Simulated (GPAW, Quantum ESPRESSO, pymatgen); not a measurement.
# CsAu: is the PBEsol cell converged?

The experiment: a structure determination of CsAu (Zeitschrift fuer Anorganische und Allgemeine Chemie 619 1095 1993; from the Crystallography Open Database) gives coordinates of symmetry Pm-3m and, in the standard setting, a = 4.2580 Å, at 293 K. The entry comes from a compilation or from a paper whose title names another subject. Of 1 other database entry left by a screen for date, conditions and known doubts (one for each paper, copies merged, outliers from papers on other subjects dropped), 1 agrees within 0.3 % on the edges; its volume differs by +0.3 %. The calculations give a static lattice, without the thermal and zero-point expansion that the measured cell holds, so a cell somewhat smaller than measured can be the better one. Before PBEsol is judged against this, how far do numerical settings move its result?

Main program and level: Quantum ESPRESSO 7.5; plane-wave DFT, scalar-relativistic, without spin-orbit coupling; levels PBEsol, program as each step says.

Report form: the programs' logs are mostly left out.

### Step 1. The structure

Symmetry: Pm-3m, No. 221, cubic system. The conventional cell has a = 4.258 Å, b = 4.258 Å, c = 4.258 Å, α = 90.00°, β = 90.00°, γ = 90.00°. Nearest to Cs lie 8 Au at 3.69 Å. Nearest to Au lie 8 Cs at 3.69 Å. Farther neighbours are not listed.

Structure file:

```cif
data_structure
_symmetry_space_group_name_H-M 'Pm-3m'
_symmetry_Int_Tables_number 221
_cell_length_a 4.2580
_cell_length_b 4.2580
_cell_length_c 4.2580
_cell_angle_alpha 90.000
_cell_angle_beta 90.000
_cell_angle_gamma 90.000
_cell_volume 77.20
loop_
_atom_site_label
_atom_site_type_symbol
_atom_site_symmetry_multiplicity
_atom_site_Wyckoff_symbol
_atom_site_fract_x
_atom_site_fract_y
_atom_site_fract_z
_atom_site_occupancy
Cs1 Cs 1 b 0.50000 0.50000 0.50000 1
Au1 Au 1 a 0.00000 0.00000 0.00000 1
```

### Step 2. PBEsol, the base run (Quantum ESPRESSO, GBRV 1.5 ultrasoft)

The work starts with PBEsol at the base settings of this series. The cutoff is 544 eV.

Contents of pw.in:

```
&control
  calculation = 'vc-relax'
  pseudo_dir = './'
  outdir = './tmp'
  disk_io = 'none'
  tstress = .true.
  tprnfor = .true.
  forc_conv_thr = 3.89e-04
  etot_conv_thr = 1.0e-4
  nstep = 60
/
&system
  ibrav = 0
  nat = 2
  ntyp = 2
  ecutwfc = 40
  ecutrho = 240
  occupations = 'smearing'
  smearing = 'fd'
  degauss = 0.00367
/
&electrons
  conv_thr = 1.0e-08
  mixing_beta = 0.4
  electron_maxstep = 120
/
&ions
/
&cell
  press_conv_thr = 0.15
/
ATOMIC_SPECIES
  Cs 132.905 cs_pbesol_v1.uspp.F.UPF
  Au 196.967 au_pbesol_v1.uspp.F.UPF
CELL_PARAMETERS angstrom
  4.25800000 0.00000000 0.00000000
  0.00000000 4.25800000 0.00000000
  0.00000000 0.00000000 4.25800000
ATOMIC_POSITIONS crystal
  Cs 0.50000000 0.50000000 0.50000000
  Au 0.00000000 0.00000000 0.00000000
K_POINTS automatic
  8 8 8 0 0 0
```

On the command line:

```
OMP_NUM_THREADS=1 mpirun -n 4 pw.x -nk 4 -in pw.in > pw.x.log
```

Run time: 52 s. Hardware: 4 MPI ranks of Arm Neoverse V2, shared host; peak memory 0.55 GiB.

Step by step:

| step | energy less that of the first step (eV) | largest force (eV/Å) | volume (Å³) |
| --- | --- | --- | --- |
| 1 | 0.0000 | 0.0000 | 77.20 |
| 2 | -0.0019 | 0.0000 | 76.85 |
| 3 | -0.0045 | 0.0000 | 76.34 |
| 4 | -0.0081 | 0.0000 | 75.57 |
| 5 | -0.0123 | 0.0000 | 74.42 |
| 6 | -0.0161 | 0.0000 | 72.72 |
| 7 | -0.0168 | 0.0000 | 71.55 |
| 8 | -0.0168 | 0.0000 | 71.67 |
| 9 | -0.0168 | 0.0000 | 71.67 |

| conventional cell, symmetrised | before | after | change |
| --- | --- | --- | --- |
| a (Å) | 4.258 | 4.154 | -2.4 % |
| b (Å) | 4.258 | 4.154 | -2.4 % |
| c (Å) | 4.258 | 4.154 | -2.4 % |
| volume (Å³/atom) | 38.60 | 35.84 | -7.2 % |

The relaxed structure:

```cif
data_structure
_symmetry_space_group_name_H-M 'P 1'
_symmetry_Int_Tables_number 1
_cell_length_a 4.1539
_cell_length_b 4.1539
_cell_length_c 4.1539
_cell_angle_alpha 90.000
_cell_angle_beta 90.000
_cell_angle_gamma 90.000
_cell_volume 71.67
loop_
_atom_site_label
_atom_site_type_symbol
_atom_site_fract_x
_atom_site_fract_y
_atom_site_fract_z
_atom_site_occupancy
Cs1 Cs 0.50000 0.50000 0.50000 1
Au2 Au 0.00000 0.00000 0.00000 1
```

Quantum ESPRESSO ends a cell relaxation with one calculation on a basis chosen anew, whose energy isn't comparable with those of the walk. The program keeps the symmetry of the start, so no distortion to lower symmetry was tested.

Conventional cell: a = 4.1539 Å (-2.45 %); volume 35.837 Å³ an atom.

PBEsol: volume error -7.2 %.

### Step 3. PBEsol, k-mesh 4×4×4

This run takes the base input with another k-mesh, to see whether the cell has converged in Brillouin-zone sampling.

pw.in, as its differences from that of step 2:

```diff
@@ -42,2 +42,2 @@
 K_POINTS automatic
-  8 8 8 0 0 0
+  4 4 4 0 0 0
```

The job ended after 30 s (4 MPI ranks; peak memory 0.53 GiB; 2 min of CPU time).

Conventional cell: a = 4.1650 Å (-2.19 %); volume 36.125 Å³ an atom.

PBEsol, k-mesh 4×4×4: volume error -6.4 %, against -7.2 % for PBEsol; the edges move by 0.27 % at most.

### Step 4. PBEsol, cutoff 735 eV

This run takes the base input with another plane-wave cutoff, for wavefunctions and density alike. Stress converges more slowly with the basis than energy does, so cells feel a low cutoff first.

pw.in, as its differences from that of step 3:

```diff
@@ -15,4 +15,4 @@
   ntyp = 2
-  ecutwfc = 40
-  ecutrho = 240
+  ecutwfc = 54
+  ecutrho = 324
   occupations = 'smearing'
@@ -42,2 +42,2 @@
 K_POINTS automatic
-  4 4 4 0 0 0
+  8 8 8 0 0 0
```

Elapsed: 82 s, on 4 MPI ranks; peak memory 0.62 GiB; 5.4 min of CPU time.

Conventional cell: a = 4.1535 Å (-2.45 %); volume 35.828 Å³ an atom.

PBEsol, cutoff 735 eV: volume error -7.2 %, against -7.2 % for PBEsol; the edges move by 0.01 % at most.

### Step 5. PBEsol, k-mesh 6×6×6

pw.in, as its differences from that of step 4:

```diff
@@ -15,4 +15,4 @@
   ntyp = 2
-  ecutwfc = 54
-  ecutrho = 324
+  ecutwfc = 40
+  ecutrho = 240
   occupations = 'smearing'
@@ -42,2 +42,2 @@
 K_POINTS automatic
-  8 8 8 0 0 0
+  6 6 6 0 0 0
```

The job ended after 36 s (4 MPI ranks; peak memory 0.54 GiB).

Conventional cell: a = 4.1554 Å (-2.41 %); volume 35.878 Å³ an atom.

PBEsol, k-mesh 6×6×6: volume error -7.1 %, against -7.2 % for PBEsol; the edges move by 0.04 % at most.

### Step 6. PBEsol, k-mesh 10×10×10

pw.in, as its differences from that of step 5:

```diff
@@ -42,2 +42,2 @@
 K_POINTS automatic
-  6 6 6 0 0 0
+  10 10 10 0 0 0
```

It took 69 s on 4 MPI ranks; peak memory 0.56 GiB.

Conventional cell: a = 4.1536 Å (-2.45 %); volume 35.830 Å³ an atom.

PBEsol, k-mesh 10×10×10: volume error -7.2 %, against -7.2 % for PBEsol; the edges move by 0.01 % at most.

### Step 7. PBEsol (QE, PseudoDojo)

Quantum ESPRESSO runs PBEsol again with another set of potentials, PseudoDojo 0.4.1 norm-conserving, and a cutoff of 1143 eV that wasn't tested.

pw.in, as its differences from that of step 6:

```diff
@@ -15,4 +15,4 @@
   ntyp = 2
-  ecutwfc = 40
-  ecutrho = 240
+  ecutwfc = 84
+  ecutrho = 336
   occupations = 'smearing'
@@ -32,4 +32,4 @@
 ATOMIC_SPECIES
-  Cs 132.905 cs_pbesol_v1.uspp.F.UPF
-  Au 196.967 au_pbesol_v1.uspp.F.UPF
+  Cs 132.905 Cs.upf
+  Au 196.967 Au.upf
 CELL_PARAMETERS angstrom
@@ -42,2 +42,2 @@
 K_POINTS automatic
-  10 10 10 0 0 0
+  8 8 8 0 0 0
```

It took 92 s on 4 MPI ranks; peak memory 0.39 GiB; 6.1 min of CPU time.

Conventional cell: a = 4.1547 Å (-2.43 %); volume 35.857 Å³ an atom.

PBEsol (QE, PseudoDojo): volume error -7.1 %, against -7.2 % for PBEsol; the edges move by 0.02 % at most.

### Step 8. PBEsol, at most 3 SCF cycles

The next run changes the settings shown in the input.

pw.in, as its differences from that of step 7:

```diff
@@ -9,3 +9,3 @@
   etot_conv_thr = 1.0e-4
-  nstep = 60
+  nstep = 30
 /
@@ -15,4 +15,4 @@
   ntyp = 2
-  ecutwfc = 84
-  ecutrho = 336
+  ecutwfc = 40
+  ecutrho = 240
   occupations = 'smearing'
@@ -24,3 +24,3 @@
   mixing_beta = 0.4
-  electron_maxstep = 120
+  electron_maxstep = 3
 /
@@ -32,4 +32,4 @@
 ATOMIC_SPECIES
-  Cs 132.905 Cs.upf
-  Au 196.967 Au.upf
+  Cs 132.905 cs_pbesol_v1.uspp.F.UPF
+  Au 196.967 au_pbesol_v1.uspp.F.UPF
 CELL_PARAMETERS angstrom
```

Run time: 3.5 s. Hardware: 4 MPI ranks; peak memory 0.53 GiB.

The run stopped without converging, so none of its numbers is a property of the system.

The fault put into the input: too few SCF iterations (max_iter = 3).

No self-consistent density was reached, so no force or stress could be trusted. The cure is the default iteration limit.

### Step 9. Side by side

```
                    run  Δa (%)  ΔV (%)  wall time
                 PBEsol   -2.45    -7.2       52 s
   PBEsol, k-mesh 4×4×4   -2.19    -6.4       30 s
  PBEsol, cutoff 735 eV   -2.45    -7.2       82 s
   PBEsol, k-mesh 6×6×6   -2.41    -7.1       36 s
PBEsol, k-mesh 10×10×10   -2.45    -7.2       69 s
PBEsol (QE, PseudoDojo)   -2.43    -7.1       92 s
```

Quantum ESPRESSO times are on 4 MPI ranks of Arm Neoverse V2, shared host.

### Step 10. Results

* measured volume: 38.600 Å³ an atom
* PBEsol, base settings: 35.837 Å³ an atom (-7.2 %)
* range over the runs of the table: -7.2 to -6.4 %

In words: Among the runs of the table, settings and potentials move the PBEsol volume by 0.7 points at most (PBEsol, k-mesh 4×4×4) and single edges by 0.26 %, against a volume error of -7.2 % in the base run. A denser mesh and a higher cutoff move no edge by more than 0.01 %. With other potentials the volume differs by +0.1 points (PBEsol (QE, PseudoDojo)); their own cutoffs and meshes weren't tested, so this compares set-ups and not programs. Thermal and zero-point motion add to the measured volume, from a few tenths of a percent in stiff or open networks to a few percent in soft salts, soft metals and crystals of the lightest elements. A static lattice lacks it, so the fair target lies below the measured volume, by an amount that wasn't calculated. The other entries differ from the reference by up to 0.3 % in volume. No run shown here has spin-orbit coupling, which can matter for elements this heavy. The series held 9 more runs that this account leaves out, of which 1 used unsound settings on purpose. Their results may lie outside the ranges given here.

[Logs are printed without paths, hosts, clocks, repeated set-up lines and the standing remarks that a program may print on its own settings, such as how far it seeks lower states.]

[Hosts, paths, dates, database ids (printed as entryN), source tags and the programs' standing remarks are cut or masked in the printed files.]

[Quantum ESPRESSO's closing line is left out.]
